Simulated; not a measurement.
# Charge state 0 of H_F in BaLiF3 (Pm-3m)

One charge state (0) of a hydrogen on a lattice site in BaLiF3 (Pm-3m), run in a cell of 80 host atoms with 1 F taken out and 1 H put in.

Method: plane-wave PAW DFT, PBEsol; relaxation and single points of a defect supercell.

## 1. The starting structure

The cell holds 80 atoms: 16 Ba, 16 Li, 47 F and 1 H. Cell: a = 11.197 Å, b = 11.197 Å, c = 11.197 Å, α = 60.0°, β = 60.0°, γ = 60.0°. It derives from BaLiF3 (space group Pm-3m). Nearest the centre at fractional (0.500, 0.250, 0.750): H55 at 0.00 Å, Li14 at 1.98 Å, Li53 at 1.98 Å, F49 at 2.80 Å, F40 at 2.80 Å, Ba41 at 2.80 Å, F58 at 2.80 Å, Ba71 at 2.80 Å.

Coordinates:

```xyz
80
Lattice="0.0000 7.9172 7.9172 7.9172 0.0000 7.9172 7.9172 7.9172 0.0000" Properties=species:S:1:pos:R:3 pbc="T T T"
Ba    0.0000    0.0000    0.0000
Ba    3.9586    3.9586    3.9586
Li    1.9793    1.9793    1.9793
Li    5.9379    5.9379    5.9379
F     3.9586    1.9793    1.9793
F     0.0000    1.9793    1.9793
F     1.9793    1.9793    0.0000
F     1.9793    1.9793    3.9586
F     1.9793    0.0000    1.9793
F     1.9793    3.9586    1.9793
Ba    3.9586    3.9586    0.0000
Ba    7.9172    7.9172    3.9586
Li    5.9379    5.9379    1.9793
Li    9.8965    9.8965    5.9379
F     7.9172    5.9379    1.9793
F     3.9586    5.9379    1.9793
F     5.9379    5.9379    0.0000
F     5.9379    5.9379    3.9586
F     5.9379    3.9586    1.9793
F     5.9379    7.9172    1.9793
Ba    3.9586    0.0000    3.9586
Ba    7.9172    3.9586    7.9172
Li    5.9379    1.9793    5.9379
Li    9.8965    5.9379    9.8965
F     7.9172    1.9793    5.9379
F     3.9586    1.9793    5.9379
F     5.9379    1.9793    3.9586
F     5.9379    1.9793    7.9172
F     5.9379    0.0000    5.9379
F     5.9379    3.9586    5.9379
Ba    7.9172    3.9586    3.9586
Ba   11.8758    7.9172    7.9172
Li    9.8965    5.9379    5.9379
Li   13.8551    9.8965    9.8965
F    11.8758    5.9379    5.9379
F     7.9172    5.9379    5.9379
F     9.8965    5.9379    3.9586
F     9.8965    5.9379    7.9172
F     9.8965    3.9586    5.9379
F     9.8965    7.9172    5.9379
Ba    0.0000    3.9586    3.9586
Ba    3.9586    7.9172    7.9172
Li    1.9793    5.9379    5.9379
Li    5.9379    9.8965    9.8965
F     3.9586    5.9379    5.9379
F     0.0000    5.9379    5.9379
F     1.9793    5.9379    3.9586
F     1.9793    5.9379    7.9172
F     1.9793    3.9586    5.9379
F     1.9793    7.9172    5.9379
Ba    3.9586    7.9172    3.9586
Ba    7.9172   11.8758    7.9172
Li    5.9379    9.8965    5.9379
Li    9.8965   13.8551    9.8965
H     7.9172    9.8965    5.9379
F     3.9586    9.8965    5.9379
F     5.9379    9.8965    3.9586
F     5.9379    9.8965    7.9172
F     5.9379    7.9172    5.9379
F     5.9379   11.8758    5.9379
Ba    3.9586    3.9586    7.9172
Ba    7.9172    7.9172   11.8758
Li    5.9379    5.9379    9.8965
Li    9.8965    9.8965   13.8551
F     7.9172    5.9379    9.8965
F     3.9586    5.9379    9.8965
F     5.9379    5.9379    7.9172
F     5.9379    5.9379   11.8758
F     5.9379    3.9586    9.8965
F     5.9379    7.9172    9.8965
Ba    7.9172    7.9172    7.9172
Ba   11.8758   11.8758   11.8758
Li    9.8965    9.8965    9.8965
Li   13.8551   13.8551   13.8551
F    11.8758    9.8965    9.8965
F     7.9172    9.8965    9.8965
F     9.8965    9.8965    7.9172
F     9.8965    9.8965   11.8758
F     9.8965    7.9172    9.8965
F     9.8965   11.8758    9.8965
```

Known beforehand: the electronic dielectric constant, 2.69, and the static one, 15.66, from a response run on this crystal (DFPT, PBEsol) at that run's own cell.

The cell's shortest repeat is 11.2 Å.

## 2. Relaxation, PBEsol

Random displacements of about 0.05 Å break the site symmetry at the start, so that the relaxation can reach a distorted minimum if there is one. Forces are taken at one point at (¼, ¼, ¼).

The input, q0.relax/input.yaml:

```yaml
crystal:
  lattice:
    - [0.0, 3.95861044, 3.95861044]
    - [3.95861044, 0.0, 3.95861044]
    - [3.95861044, 3.95861044, 0.0]
  atoms:
    - { symbol: Ba, position: [0.0, 0.0, 0.0] }
    - { symbol: Ba, position: [0.5, 0.5, 0.5] }
    - { symbol: Li, position: [0.25, 0.25, 0.25] }
    - { symbol: Li, position: [0.75, 0.75, 0.75] }
    - { symbol: F, position: [0.0, 0.5, 0.5] }
    - { symbol: F, position: [0.5, 0.0, 0.0] }
    - { symbol: F, position: [0.0, 0.0, 0.5] }
    - { symbol: F, position: [0.5, 0.5, 0.0] }
    - { symbol: F, position: [0.0, 0.5, 0.0] }
    - { symbol: F, position: [0.5, 0.0, 0.5] }
  supercell: [2, 2, 2]
  defects: [{ substitution: { at: 54, symbol: H } }]
basis:
  ecutwfc: 420
  xc_grid: 2
hamiltonian:
  xc: pbesol
kpoints:
  mp_grid: { grid: [1, 1, 1], shift: [0.25, 0.25, 0.25] }
scf:
  occupations: { method: fixed }
  max_iter: 80
output:
  forces: true
  charged_corrections: { epsilon: 2.69, static_epsilon: 15.66 }
relax:
  f_tol: 0.02
  max_steps: 80
  random_displacement: { amplitude: 0.05, seed: 3133 }
checkpoint:
  write: "../q0.relax.run"
  compress: false
  write_wavefunctions: true
  write_every: 100000
```

Command:

```
$ dft run input.yaml --threads 4 --pin off --max-ram 7536MiB --backend cpu --events-out ev --progress --plain --runs-dir out
```

Numbers of over 12 decimals in the logs are rounded to 6 here.

The program printed:

```text
[... repeated set-up lines and file paths are left out, and long positions are rounded to six places ...]
Engine: dft, aarch64-unknown-linux-gnu
Pseudopotentials: kind: paw
Pseudopotential: Ba, paw, valence charge 10, recommended cutoff 420 eV (normal), Ba.paw
Pseudopotential: Li, paw, valence charge 3, recommended cutoff 420 eV (normal), Li.paw
Pseudopotential: F, paw, valence charge 7, recommended cutoff 420 eV (normal), F.paw
Pseudopotential: H, paw, valence charge 1, recommended cutoff 420 eV (normal), H.paw
Functional definition: PBEsol
  exchange = pbesol_x
  correlation = pbesol_c
Crystal: 80 atoms, lattice volume = 992.541 Å³
Basis set: ecut = 420 eV, 19579 PW (Γ), exchange–correlation on 150×150×150 points (8 copies of the dense FFT grid, shifted against one another)
Bands: 349, of which v1, the nominal top of the filled ones, is band 269 counted from 1 (268 counted from 0)
Symmetry: 1 space group operations
k-points: 1
Non-local potential: Ba, projectors of the file, l = 0: 3, l = 1: 2, l = 2: 2, l = 3: 2
Non-local potential: Li, projectors of the file, l = 0: 3, l = 1: 2, l = 2: 1
Non-local potential: F, projectors of the file, l = 0: 2, l = 1: 2, l = 2: 1
Non-local potential: H, projectors of the file, l = 0: 2, l = 1: 1
PAW form: soft (Blöchl's): semilocal exchange-correlation on the pseudo side does not see the compensation charge
PAW frozen core: Ba, regenerated for the run's functional, and the local potential with it (the file was generated under x = pbe(κ = 0.804, μ = 0.219515), c = pbe(β = 0.066725))
PAW frozen core: F, regenerated for the run's functional, and the local potential with it (the file was generated under x = pbe(κ = 0.804, μ = 0.219515), c = pbe(β = 0.066725))
PAW one-centre angular grid: Ba, 194 points (default); XC on 64 Gauss nodes
PAW one-centre angular grid: Li, 110 points (default); XC on 64 Gauss nodes
PAW one-centre angular grid: F, 110 points (default); XC on 64 Gauss nodes
PAW one-centre angular grid: H, 110 points (default); XC on 64 Gauss nodes
Initial density: superposition of atomic densities (neutral atoms: chi_scale 0, normalization atom), corrected by the library's trained network
Initial wavefunctions: pseudopotential atomic-orbital guess
Functional: x = pbesol(κ = 0.804, μ = 0.123457), c = pbesol(β = 0.046)
SCF iter   1: F=—  HF=-134831.243454 eV  |F-HF|=—  |Δ(HF+E_count)|=         —  Δρ=1.48e-2  dr2=1.37e0  ethr=1.77e-3  ⟨swp⟩=5.0  Hψ=1108  notcnv=0  defer=78
preconditioner: auto → Resta (q_TF=auto, 2.464 Å⁻¹)  ε∞=3.3  [insulator: Δε(μ)=4.603 eV  Ē_g=17.410 eV  n_scr=258 (ndim 8)  ℏωp=26.5 eV  f_vac=0.000  ε∞_Penn≈3.3]
SCF iter   2: F=—  HF=-134830.842225 eV  |F-HF|=—  |Δ(HF+E_count)|=   4.01e-1  Δρ=2.96e-3  dr2=3.29e-2  ethr=2.56e-4  ⟨swp⟩=4.0  Hψ=586  notcnv=0  defer=78
SCF iter   3: F=—  HF=-134830.835164 eV  |F-HF|=—  |Δ(HF+E_count)|=   7.06e-3  Δρ=1.03e-3  dr2=6.40e-3  ethr=6.11e-6  ⟨swp⟩=2.0  Hψ=503  notcnv=0  defer=78
SCF iter   4: F=—  HF=-134830.837241 eV  |F-HF|=—  |Δ(HF+E_count)|=   2.08e-3  Δρ=1.83e-4  dr2=2.94e-4  ethr=1.19e-6  ⟨swp⟩=2.0  Hψ=544  notcnv=0  defer=78
SCF iter   5: F=—  HF=-134830.837383 eV  |F-HF|=—  |Δ(HF+E_count)|=   1.42e-4  Δρ=1.05e-4  dr2=6.15e-5  ethr=5.47e-8  ⟨swp⟩=2.0  Hψ=510  notcnv=0  defer=78
SCF iter   6: F=-134830.837370 eV  HF=-134830.837369 eV  |F-HF|=7.75e-7  |Δ(HF+E_count)|=   1.33e-5  Δρ=2.00e-5  dr2=2.27e-6  ethr=1.86e-9  ⟨swp⟩=2.0  Hψ=1164  notcnv=0
SCF 1 converged in 6 iterations: F = -134830.837370 eV  dr2 = 2.27e-6
  greatest PAW one-centre occupation: 1.000 electrons in one spin orbital (limit 2), on the Li atom at site 72 (counted from 0), in its partial waves of l = 0
relax step   1: F+E_penalty+E_count = -134830.83737023 eV  Δ(F+E_penalty+E_count) = +0.000e0 eV  max|allowed force component| = 4.358e-1 eV/Å  Δτ_max = 0.0000 Å  (6 SCF iters, dr2 threshold 1.00e-5 eV, accepted)
[... the SCF cycles and remarks between the steps are left out from here to the last step ...]
relax step   2: F+E_penalty+E_count = -134830.55114156 eV  Δ(F+E_penalty+E_count) = +2.862e-1 eV  max|allowed force component| = 1.151e0 eV/Å  Δτ_max = 0.1946 Å  (7 SCF iters, dr2 threshold 1.19e-5 eV, rejected (line search))
relax step   3: F+E_penalty+E_count = -134831.27420076 eV  Δ(F+E_penalty+E_count) = -4.368e-1 eV  max|allowed force component| = 4.722e-2 eV/Å  Δτ_max = 0.0718 Å  (8 SCF iters, accepted)
SCF iter   1: F=—  HF=-134831.277015 eV  |F-HF|=—  |Δ(HF+E_count)|=         —  Δρ=9.35e-4  dr2=4.43e-3  ethr=3.68e-5  ⟨swp⟩=5.0  Hψ=677  notcnv=0  defer=78
SCF iter   2: F=—  HF=-134831.276327 eV  |F-HF|=—  |Δ(HF+E_count)|=   6.87e-4  Δρ=4.72e-4  dr2=1.13e-3  ethr=8.24e-7  ⟨swp⟩=3.0  Hψ=501  notcnv=0  defer=78
SCF iter   3: F=—  HF=-134831.276187 eV  |F-HF|=—  |Δ(HF+E_count)|=   1.41e-4  Δρ=9.72e-5  dr2=6.30e-5  ethr=2.11e-7  ⟨swp⟩=2.0  Hψ=531  notcnv=0  defer=76
SCF iter   4: F=—  HF=-134831.277383 eV  |F-HF|=—  |Δ(HF+E_count)|=   1.20e-3  Δρ=4.01e-5  dr2=1.08e-5  ethr=1.17e-8  ⟨swp⟩=2.0  Hψ=542  notcnv=0  defer=76
SCF iter   5: F=—  HF=-134831.277383 eV  |F-HF|=—  |Δ(HF+E_count)|=   7.43e-7  Δρ=1.11e-5  dr2=1.05e-6  ethr=2.01e-9  ⟨swp⟩=2.0  Hψ=531  notcnv=0  defer=76
SCF iter   6: F=-134831.277383 eV  HF=-134831.277383 eV  |F-HF|=3.10e-8  |Δ(HF+E_count)|=   8.49e-8  Δρ=3.01e-6  dr2=6.13e-8  ethr=1.86e-11  ⟨swp⟩=4.0  Hψ=1170  notcnv=0
SCF 4 converged in 6 iterations: F = -134831.277383 eV  dr2 = 6.13e-8
relax step   4: F+E_penalty+E_count = -134831.27738272 eV  Δ(F+E_penalty+E_count) = -3.182e-3 eV  max|allowed force component| = 9.306e-3 eV/Å  Δτ_max = 0.0189 Å  (6 SCF iters, accepted)
NSCF: frozen V_eff on 1 k-points
the band table was solved once a step of the walk had ended and its energy, with any forces and stress, was formed, with the checks that follow a solve (1564 applications of the Hamiltonian). They found nothing against the state; [...]
SCF converged after 6 iterations
Free energy (F): -134831.277383 eV
Harris-Foulkes:  -134831.277383 eV  (|F-HF|=3.10e-8)
Internal energy: -134831.277383 eV  (E = F + TS)
E sigma→0 (E₀):  -134831.277383 eV
Fermi energy:    7.091513 eV
--- Per-component energies (eV) ---
  E_band       = -2281.076927
  E_kinetic    = 12820.791932
  E_local      = -30021.787273  (includes V_loc(G=0)·N_el)
  E_nonlocal   = 3871.724427
  E_hartree    = 11080.688895
  E_xc         = -6599.574243
  E_vxc        = -7241.135467  (∫ρ·V_xc dr)
  E_paw        = -91662.640997  (= ΣΔE_a)
  E_vpaw       = -3872.134485  (= ΣTr[D̂ρ^β])
  E_aug_tail   = 0.095507  (compensation charges beyond the density's cutoff)
  E_ewald      = -34324.993366
  E_core_change = 4.417734  (= ΣΔE_core)
  E_smearing   = -0.000000  (= −TS)
  E_closure    = -0.000000  (closes the sum)
  Σ components = -134831.277383   (vs F -134831.277383, Δ=0.00e0)
--- Forces (eV/Å), atoms counted from 1 ---
  atom   1  Ba     0.00018513    -0.00006670    -0.00109944
  atom   2  Ba     0.00191114     0.00165942    -0.00136991
  [... 5 atoms left out ...]
  atom   8  F     -0.00073075     0.00103247     0.00265482
  [... 5 atoms left out ...]
  atom  14  Li     0.00784260    -0.00013779     0.00006342
  [... 26 atoms left out ...]
  atom  41  Ba     0.00036970     0.00280743    -0.00242703
  [... 7 atoms left out ...]
  atom  49  F     -0.00038294    -0.00194874    -0.00078930
  [... 2 atoms left out ...]
  atom  52  Ba    -0.00032773     0.00221039     0.00727600
  atom  53  Li    -0.00930625    -0.00083385     0.00076161
  [... 1 atom left out ...]
  atom  55  H     -0.00261107     0.00301498    -0.00216692
  [... 2 atoms left out ...]
  atom  58  F      0.00181702     0.00001107    -0.00170770
  [... 1 atom left out ...]
  atom  60  F      0.00090926    -0.00096278    -0.00104523
  [... 16 atoms left out ...]
  atom  77  F     -0.00082966    -0.00019369    -0.00255898
  [... 3 atoms left out ...]
  max |Σ_I F_I| component: 8.70e-5 eV/Å
--- Band table (eV) ---
  k-point 0: bands = ["-35.0467", "-35.0463", "-35.0458", "-35.0454", [... 341 left out ...] "16.0836", "16.2948", "16.3703", "16.3830"]
--- Relaxed structure (4 steps of the walk, 3 accepted, 0 SCFs on fresh bases) ---
  F+E_penalty+E_count = -134831.27738272 eV   max|allowed force component| = 9.306e-3 eV/Å
  atoms:
    - { symbol: Ba, position: [-0.000417, -4.651556791028825e-5, 0.000374] }
    - { symbol: Ba, position: [0.249520, 0.249758, 0.250603] }
    [... 5 atoms left out ...]
    - { symbol: F, position: [0.250032, 0.249895, -6.489639506973566e-5] }
    [... 5 atoms left out ...]
    - { symbol: Li, position: [0.373550, 0.375867, 0.876486] }
    [... 26 atoms left out ...]
    - { symbol: Ba, position: [0.499520, 0.000203, 0.000112] }
    [... 7 atoms left out ...]
    - { symbol: F, position: [0.499493, 0.249950, 1.1355197938434092e-5] }
    [... 2 atoms left out ...]
    - { symbol: Ba, position: [0.749098, 0.249766, 0.750607] }
    - { symbol: Li, position: [0.625475, 0.123865, 0.624542] }
    [... 1 atom left out ...]
    - { symbol: H, position: [0.499500, 0.249968, 0.750462] }
    [... 2 atoms left out ...]
    - { symbol: F, position: [0.749034, 0.249827, 0.501019] }
    [... 1 atom left out ...]
    - { symbol: F, position: [0.749085, 0.000405, 0.750368] }
    [... 16 atoms left out ...]
    - { symbol: F, position: [0.499598, 0.499286, 0.750528] }
    [... 3 atoms left out ...]
```

The job ended after 77 s (4 threads of Arm Neoverse V1, shared host; peak memory 2.1 GiB; 4.8 min of CPU time).

Step by step:

| step | energy less that of the first step (eV) | largest force component (eV/Å) |
| --- | --- | --- |
| 1 | 0.0000 | 0.4358 |
| 2 | 0.2862 | 1.1511 |
| 3 | -0.4368 | 0.0472 |
| 4 | -0.4400 | 0.0093 |

Relaxation step 2 was tried and not accepted.

The atoms that moved most (Å, from the sites as typed, ahead of the random displacement, the mean shift of all atoms taken out):

| atom | dx | dy | dz | length |
| --- | --- | --- | --- | --- |
| Li14 | 0.016 | 0.000 | 0.000 | 0.016 |
| Li53 | -0.015 | 0.000 | 0.000 | 0.015 |
| F40 | -0.005 | 0.004 | 0.000 | 0.007 |
| F59 | 0.005 | 0.004 | 0.000 | 0.007 |
| F8 | -0.004 | -0.001 | 0.004 | 0.006 |
| F60 | 0.004 | -0.005 | 0.001 | 0.006 |
| Ba71 | 0.000 | 0.004 | -0.004 | 0.006 |
| F58 | 0.004 | 0.000 | -0.004 | 0.006 |

The largest force component ends at 0.0093 eV/Å, within the tolerance of 0.02 eV/Å. The energy fell by 0.44 eV, counted from the randomly displaced start.

Neighbours of H55 at the end:

| atom | distance (Å) |
| --- | --- |
| Li14 | 1.995 |
| Li53 | 1.995 |
| F40 | 2.792 |
| Ba71 | 2.792 |
| F77 | 2.792 |
| F59 | 2.793 |
| F8 | 2.793 |
| F58 | 2.793 |
| F49 | 2.794 |
| Ba12 | 2.794 |
| Ba52 | 2.794 |
| F60 | 2.794 |
| F57 | 2.795 |
| Ba41 | 2.796 |

(Continued in part 2 of 2.)

[Logs are printed without paths, hosts, clocks, repeated set-up lines and the standing remarks that a program may print on its own settings, such as how far it seeks lower states.]

[Hosts, paths, dates, database ids (printed as entryN), source tags and the programs' standing remarks are cut or masked in the printed files.]

[A defect's name tells the site on which it was built; relaxed atoms can leave that site.]

[For some hosts the program warned that the k-mesh of the response run may be too coarse for force constants and the static dielectric constant; such warnings are not shown here.]
